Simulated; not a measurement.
# Zn_i (6-fold void) (0) in a 72-atom cell of ZnO (P6_3mc), part 2 of 2

Aim: the structure, spin and electronic states of Zn_i (6-fold void) in ZnO (P6_3mc) with charge 0. The model is a cell of 72 host atoms with 1 Zn put in.

Plane-wave PAW DFT, r2SCAN; relaxation and single points of a defect supercell.

So far: Set-up; Geometry, r2SCAN.

### 3. Single point on the relaxed structure

Level of this step: plane-wave PAW DFT, r2SCAN; single point of a neutral defect supercell on the structure relaxed with r2SCAN; PAW set soft_1.

Defect states can disperse in a cell of this size, so the energy is taken again at a 2×2×2 shifted mesh, on the relaxed structure. This run also reports how far each state near the gap is spread, and the spin density at the nuclei.

The sampling is now a 2×2×2 shifted mesh.

q0_M2.point/input.yaml reads:

```yaml
crystal:
  checkpoint: "../q0_M2.relax.run"
  host: checkpoint
basis:
  ecutwfc: 500
  xc_grid: 2
hamiltonian:
  xc: r2scan
  pseudopotentials: { kind: paw, paw: { folder: soft_1 } }
kpoints:
  mp_grid: { grid: [2, 2, 2], shift: [0.5, 0.5, 0.5] }
magnetization:
  spin_polarized: true
  initial_magnetization: 2
  spin_locking: { lock_magnetization: hard }
scf:
  occupations: { method: fermi_dirac, width: 0.01 }
  max_iter: 60
output:
  forces: true
  eigenvalues: true
  charged_corrections:
    epsilon: [5.3, 5.3, 5.34]
    static_epsilon: [10.07, 10.07, 10.93]
    defect_position: [0.666667, 0.666667, 0.095078]
  eigenstates: { localisation: true }
  populations: true
  efg: {}
  band_densities: [{ bands: [v1, v1] }, { bands: [c1, c1] }]
  write_density: true
  write_potential: true
  volumetric_format: npy
  elf: true
checkpoint:
  read: "../q0_M2.relax.run"
  write: "../q0_M2.point.run"
  compress: false
  write_wavefunctions: false
  write_every: 100000
```

Command:

```
$ dft run input.yaml --threads 4 --pin off --max-ram 15073MiB --backend cpu --events-out ev --progress --plain --runs-dir out
```

Numbers of over 12 decimals in the logs are rounded to 6 here.

What it wrote:

```text
[...]
crystal.checkpoint: the structure is that of <dir>, a `relax` run, at its step 8: its result, under r2scan at a charge of 0 e; 73 atoms read, 0 with a starting moment; crystal.structure_sha256 for this input is
[...]
Crystal: 73 atoms, lattice volume = 850.248 Å³
Basis set: ecut = 500 eV, 21561 PW (Γ), exchange–correlation on 144×144×160 points (8 copies of the dense FFT grid, shifted against one another)
Bands: 404, of which v1, the nominal top of the filled ones, is band 330 counted from 1 (329 counted from 0)
Symmetry: 1 space group operations
[...]
k-points: 4 of 8 (time reversal used)
[...]
Stability of the state it starts from, as read at its close in the collinear treatment: not read, because the mixer in use, unlike msr1, does not test its closes by its own steps (another_mixer); its run was given moments
Starting moments: Σ|m| = 2 μB on 73 of 73 sites; this step starts from the density that it was given
[...]
SCF iter  12: F=-143538.817321 eV  HF=-143538.817321 eV  |F-HF|=4.07e-9  |Δ(HF+E_count)|=   7.48e-9  Δρ=6.84e-7 (↑6.84e-7 ↓6.72e-7)  dr2=1.04e-8  dr2_τ=6.76e-11  dr2_m=1.20e-10  M=2.000 μB ∫|m|=2.075 μB  ethr=4.54e-12  ⟨swp⟩=6.5  Hψ=16184  notcnv=0
SCF 1 converged in 12 iterations: F = -143538.817321 eV  dr2 = 1.04e-8
[...]
this state was not tested for a lower state beside it, because the mixer in use, unlike msr1, does not test its closes by its own steps (another_mixer; see scf.mixing.algorithm and scf.lower_state_search)
SCF converged after 12 iterations
Magnetization: 2.0000 μB (331.0000 up, 329.0000 down)
Absolute magnetization: 2.1142 μB (∫|ρ↑−ρ↓|, with the PAW one-centre terms)
[...]
Per-site moments (μB) at R_I (Å): [(0.00291233, 0.810922), (0.00233884, 0.807270), (0.013887, 0.808630), [... 70 left out ...]
Free energy (F): -143538.817321 eV
[...]
Internal energy: -143538.817321 eV  (E = F + TS)
E sigma→0 (E₀):  -143538.817321 eV
Fermi energy:    9.545218 (↑ 10.328909, ↓ 8.074329) eV
[...]
--- Forces (eV/Å), atoms counted from 1 ---
  atom   1  Zn     0.03434232     0.01658180     0.03115024
  atom   2  Zn    -0.00937597    -0.01042885    -0.01539858
  [... 31 atoms left out ...]
  atom  34  Zn     0.03301983     0.03102908    -0.00467182
  [... 1 atom left out ...]
  atom  36  O      0.01495861    -0.02930935    -0.06733473
  [... 2 atoms left out ...]
  atom  39  O     -0.05745795    -0.02892320     0.01659585
  [... 7 atoms left out ...]
  atom  47  O      0.00279097    -0.01783717     0.04482928
  [... 10 atoms left out ...]
  atom  58  Zn     0.01678593    -0.00106336    -0.01156606
  [... 1 atom left out ...]
  atom  60  O     -0.00626822     0.03545041    -0.03255305
  [... 5 atoms left out ...]
  atom  66  Zn    -0.00254913    -0.01642504    -0.05013029
  [... 1 atom left out ...]
  atom  68  O      0.06341258     0.04227547    -0.01013989
  [... 2 atoms left out ...]
  atom  71  O     -0.01966807     0.03640561     0.07576638
  [... 1 atom left out ...]
  atom  73  Zn    -0.00105036    -0.01809685     0.00114739
  max |Σ_I F_I| component: 1.00e-3 eV/Å
--- PAW observables at the nuclei: V_zz in 10²¹ V/m², potentials from the cell's mean, atoms counted from 1 ---
  [... 66 lines on atoms farther from the defect left out ...]
  atom  34  Zn V_zz =    +8.627500   η = 0.6346   by run symmetry: allowed
            electrostatic potential = -3945.446437 V   contact ρ = 169871.681980 e/Å³   contact ρ_s (e/Å³): all electrons +2.335549, valence +2.345118
  [... 2 lines on atoms farther from the defect left out ...]
  atom  36  O  V_zz =    +3.013674   η = 0.4726   by run symmetry: allowed
[...]
atom  39  O  V_zz =    +1.302182   η = 0.3764   by run symmetry: allowed
[...]
atom  47  O  V_zz =    +1.164244   η = 0.4040   by run symmetry: allowed
[...]
atom  58  Zn V_zz =    +8.255651   η = 0.6090   by run symmetry: allowed
[...]
atom  60  O  V_zz =    +3.021454   η = 0.3147   by run symmetry: allowed
[...]
atom  66  Zn V_zz =    +7.893954   η = 0.6625   by run symmetry: allowed
[...]
atom  68  O  V_zz =    +2.888324   η = 0.3859   by run symmetry: allowed
[...]
atom  71  O  V_zz =    +1.278574   η = 0.3161   by run symmetry: allowed
[...]
atom  73  Zn V_zz =    +2.915817   η = 0.1571   by run symmetry: allowed
[...]
--- Band table (eV; the first three rows and the last of 8) ---
[...]
[... further k-points left out ...]
--- Löwdin populations: 73 sites ---
  site symbol       q [e]    m [muB]
     0     Zn     10.5428     0.0269
     1     Zn     10.5341     0.0220
  [... 31 atoms left out ...]
    33     Zn     10.6121     0.0557
  [... 1 atom left out ...]
    35      O      7.3128     0.0583
  [... 2 atoms left out ...]
    38      O      7.3062     0.0580
  [... 7 atoms left out ...]
    46      O      7.3073     0.0610
  [... 10 atoms left out ...]
    57     Zn     10.5974     0.0461
  [... 1 atom left out ...]
    59      O      7.3126     0.0600
  [... 5 atoms left out ...]
    65     Zn     10.6081     0.0552
  [... 1 atom left out ...]
    67      O      7.3121     0.0579
  [... 2 atoms left out ...]
    70      O      7.3068     0.0581
  [... 1 atom left out ...]
    72     Zn     10.8441     0.2445
  spilling = 0.009327 (of n_electrons = 660.000000)
--- Band densities, each state counted as filled ---
  window                                       electrons  max residual (eV)  cut levels
  bands: [v1, v1]                    1.000000 + 1.000000             1.8e-4           0
  bands: [c1, c1]                    1.000000 + 1.000000             1.8e-4           0
```

Elapsed: 8.6 min, on 4 threads of Arm Neoverse V2, shared host; peak memory 8.4 GiB; 34 min of CPU time.

Reading the cycles: dr2 is the Hartree energy of the density residual (eV), the measure of convergence; HF is the Harris–Foulkes estimate of the energy, which meets the free energy F at convergence.

Under r2SCAN at a 2×2×2 shifted mesh the largest force component on this structure is 0.08 eV/Å.

States next to the filling edge at the first k-point, on the run's own zero (eigenstates.tsv). The participation number counts the atoms that a state is spread over, of 73; bands count from 0.

| spin | band | energy (eV) | occupation | participation | largest share on | share |
| --- | --- | --- | --- | --- | --- | --- |
| down | 323 | 6.704 | 1.00 | 54.6 | O19 | 0.05 |
| down | 324 | 6.768 | 1.00 | 47.8 | O16 | 0.04 |
| down | 325 | 6.784 | 1.00 | 48.8 | O72 | 0.05 |
| down | 326 | 6.789 | 1.00 | 53.6 | O24 | 0.04 |
| down | 327 | 6.915 | 1.00 | 55.1 | O7 | 0.03 |
| down | 328 | 7.007 | 1.00 | 50.6 | O8 | 0.04 |
| down | 329 | 9.550 | 0.00 | 49.6 | Zn73 | 0.07 |
| down | 330 | 10.276 | 0.00 | 46.7 | Zn73 | 0.07 |
| down | 331 | 10.647 | 0.00 | 60.3 | Zn57 | 0.03 |
| down | 332 | 10.840 | 0.00 | 63.6 | Zn33 | 0.03 |
| down | 333 | 11.351 | 0.00 | 55.5 | Zn73 | 0.04 |
| up | 325 | 6.753 | 1.00 | 50.2 | O64 | 0.05 |
| up | 326 | 6.757 | 1.00 | 50.2 | O48 | 0.05 |
| up | 327 | 6.881 | 1.00 | 54.3 | O7 | 0.03 |
| up | 328 | 6.976 | 1.00 | 49.4 | O8 | 0.04 |
| up | 329 | 9.291 | 1.00 | 28.5 | Zn73 | 0.12 |
| up | 330 | 10.069 | 1.00 | 52.7 | Zn73 | 0.06 |
| up | 331 | 10.585 | 0.00 | 60.5 | Zn57 | 0.03 |
| up | 332 | 10.754 | 0.00 | 61.1 | Zn33 | 0.03 |
| up | 333 | 11.221 | 0.00 | 55.9 | Zn73 | 0.04 |
| up | 334 | 11.524 | 0.00 | 59.5 | O56 | 0.03 |
| up | 335 | 11.782 | 0.00 | 43.4 | Zn73 | 0.08 |

Under r2SCAN at the first k-point of a 2×2×2 shifted mesh, the highest filled state is spin up, spread over 53 of 73 atoms, and the lowest empty one, 0.52 eV below it, is spin down, spread over 50 of 73 atoms.

Löwdin populations of the atoms near the centre, and their excess over far atoms of the same element, which can also hold differences between inequivalent host sites (the log counts sites from 0):

| atom | distance from the centre (Å) | electrons | excess |
| --- | --- | --- | --- |
| Zn73 | 0.23 | 10.844 | 0.309 |
| O68 | 2.10 | 7.312 | -0.008 |
| O60 | 2.11 | 7.313 | -0.007 |
| O36 | 2.11 | 7.313 | -0.007 |
| Zn66 | 2.29 | 10.608 | 0.074 |
| Zn58 | 2.29 | 10.597 | 0.063 |
| Zn34 | 2.30 | 10.612 | 0.077 |
| O39 | 2.52 | 7.306 | -0.014 |

The largest moments in the atoms' spheres: O47 0.07, O71 0.06, O39 0.06, O60 0.06, O36 0.06, O68 0.06 μB.

Contact couplings A = (2/3) μ0 ge μB gN μN ρs / (2S h), for each element's most abundant magnetic isotope:

| atom | isotope | distance from the centre (Å) | contact spin density (e/Å³) | A (MHz) |
| --- | --- | --- | --- | --- |
| Zn73 | 67Zn | 0.23 | 16.0 | 332.1 |
| O68 | 17O | 2.10 | 1.54 | -69.1 |
| O39 | 17O | 2.52 | 1.53 | -68.9 |
| O71 | 17O | 2.55 | 1.48 | -66.5 |
| O36 | 17O | 2.11 | 1.47 | -65.9 |
| O47 | 17O | 2.53 | 1.41 | -63.2 |
| O60 | 17O | 2.11 | 1.33 | -59.9 |
| Zn34 | 67Zn | 2.30 | 2.34 | 48.5 |
| Zn66 | 67Zn | 2.29 | 2.28 | 47.3 |
| Zn58 | 67Zn | 2.29 | 1.88 | 39.0 |

Spin density in the ac plane at fractional y = 0.667, through the centre, with atoms of Zn within 0.45 Å of it.

Ten even steps from '0' (-0.041 e/Å³) to '9' (0.060 e/Å³), each cell a mean:
```
444444444444433456665433444
444444444444433344444333444
444444444444443444444444444
444444444444444444444444444
444444444444444444444444444
444444444444444444444444444
444444444444444444444444444
444444444444444444444444444
444444444444444444444444444
444444444444444444444444444
444444444444444444444444444
444444444444444444444444444
444444444444444444444444444
444444444444444444444444444
444444444444444444444444444
444444444444444444444444444
444444444444444444444444444
444444444444444444444444444
444444444444444444444334444
444444444444443443344343444
444444444444444451035443444
444444444444445675657644444
444444444444445798899644444
444444444444444689997544444
```
Columns run along a (9.7 Å), rows up along c (10.4 Å). Atoms in or near the plane, at fractional coordinates: Zn at (0.67, 0.12).

Valence density in the ac plane at fractional y = 0.667, through the centre, with atoms of Zn within 0.45 Å of it. It is the smooth field of the valence electrons, not physical close to the nuclei.

Ten steps, logarithmic in the rise over the least value, from '0' (0 e/Å³) to '9' (21 e/Å³), each cell a mean:
```
001222100001222100001122100
001122100001222100000122100
000111000000111000000111100
000000000000000000000000000
000111000000111000000011000
000122100000122100000122100
001222100001222100001222100
001222100001222100000122100
000111000000111000000111000
000000000000000000000000000
000111000000111000000111000
001122100001122100000122100
001222100001222100001222100
001122100000122100000122100
000111000000111000000111000
000000000000000000000000000
000111000000111000000011000
000122100001121100000122100
001222100001222111111222100
001222100000122224532222100
000111000000111249973111000
000000000000001148973100000
000111000000011124432110000
001122100000111111111111100
```
Columns run along a (9.7 Å), rows up along c (10.4 Å). Atoms in or near the plane, at fractional coordinates: Zn at (0.67, 0.12).

Electrostatic potential energy in the ac plane at fractional y = 0.667, through the centre, with atoms of Zn within 0.45 Å of it. With pseudopotentials it is smooth inside the atoms' cores, unlike the true potential.

Ten even steps from '0' (-1 eV) to '9' (12 eV), each cell a mean:
```
997523789987424788887523689
999767899998656899998756789
999988999999888999999888899
999888899999888999999888899
998756789998766789998766789
987511689987523689987522689
998623789998523789998623689
999867899999767899999767899
999989999999988999999988999
999888999999888999999888899
998756789998656789998656789
987412689987413789987513689
997523789998534789998634789
999767899999877899999877899
999988999999988999999988999
999888899998878899999888889
988756789987656789998765688
887512688887545788887654678
998523689998656664356666789
999767899999876510003677899
999988999999987300000689999
999888899999987300000688999
988656789998776510003677889
987402688987545665556644688
```
Columns run along a (9.7 Å; values clipped at the 3rd and 97th percentile), rows up along c (10.4 Å). Atoms in or near the plane, at fractional coordinates: Zn at (0.67, 0.12).

From the caveats of place-levels on the r2SCAN run of this state at a 2×2×2 shifted mesh, each cut to its opening words:

- charge 0 (2 μB): its alignment with the host at atomic sites is doubtful: the mean over the far sites moves by -0.0747 eV from their farther parts to their nearer, more than [...]
- charge 0 (2 μB): its displacements don't fall off away from the defect: farther atoms stand 0.035 Å off the host's places
- charge 0 (2 μB): its moments are held at its close (magnetization.spin_locking), by a field of 0.531 eV a Bohr magneton, and its energy and levels are of the state that this [...]
- charge 0 (2 μB): flagged: stability check not made

### 4. Summary of results

- charge: 0
- total moment: 2.00 μB, locked in the input
- energy over the lowest state of this charge, uncorrected: 0.91 eV
- energy gained in the first finished relaxation of this state as set up: 3.23 eV, from the start as set up
- largest displacement from the places given at the start: 0.25 Å
- neighbours of Zn73: O 2.00, O 2.01, O 2.01, Zn 2.42, Zn 2.42, Zn 2.42 Å
- highest filled state at the first k-point: spin up, spread over 53 of 73 atoms
- lowest empty state at the first k-point: 0.52 eV below it, spin down, spread over 50 of 73 atoms

At charge 0 the cell relaxes by 3.23 eV from its start (a figure that depends in part on that start) in its first finished relaxation; after the last one (r2SCAN) atoms stand up to 0.25 Å from the places given at the start; at the first k-point the highest filled state is spread over 53 of 73 atoms and the lowest empty one lies 0.52 eV below it. place-levels (r2SCAN) holds charge 0 at 0 μB (lowest) and 2 μB (0.91 eV over the lowest), and puts (+1/0) at 1.44 eV (with band filling) and (0/−1) at 2.21 eV (with band filling) above the valence top, with a gap of 1.23 eV. Another run of this charge, with another spin or start, lies 0.91 eV lower under r2SCAN at a 2×2×2 shifted mesh, so this is not the ground state. The energy fell by 3.230 eV from the randomly displaced start; against the sites as typed, Zn41 ends farthest off, by 0.25 Å, once the mean shift is taken out. Under r2SCAN the spin or a carrier reads as spread out; as far as it is, those hyperfine couplings shrink as the cell grows and aren't those of a centre alone. What this leaves open: r2SCAN makes the gap too small and tends to spread out bound carriers.

[Logs are printed without paths, hosts, clocks, repeated set-up lines and the standing remarks that a program may print on its own settings, such as how far it seeks lower states.]

[Hosts, paths, dates, database ids (printed as entryN), source tags and the programs' standing remarks are cut or masked in the printed files.]

[A defect's name tells the site on which it was built; relaxed atoms can leave that site.]

[For some hosts the program warned that the k-mesh of the response run may be too coarse for force constants and the static dielectric constant; such warnings are not shown here.]
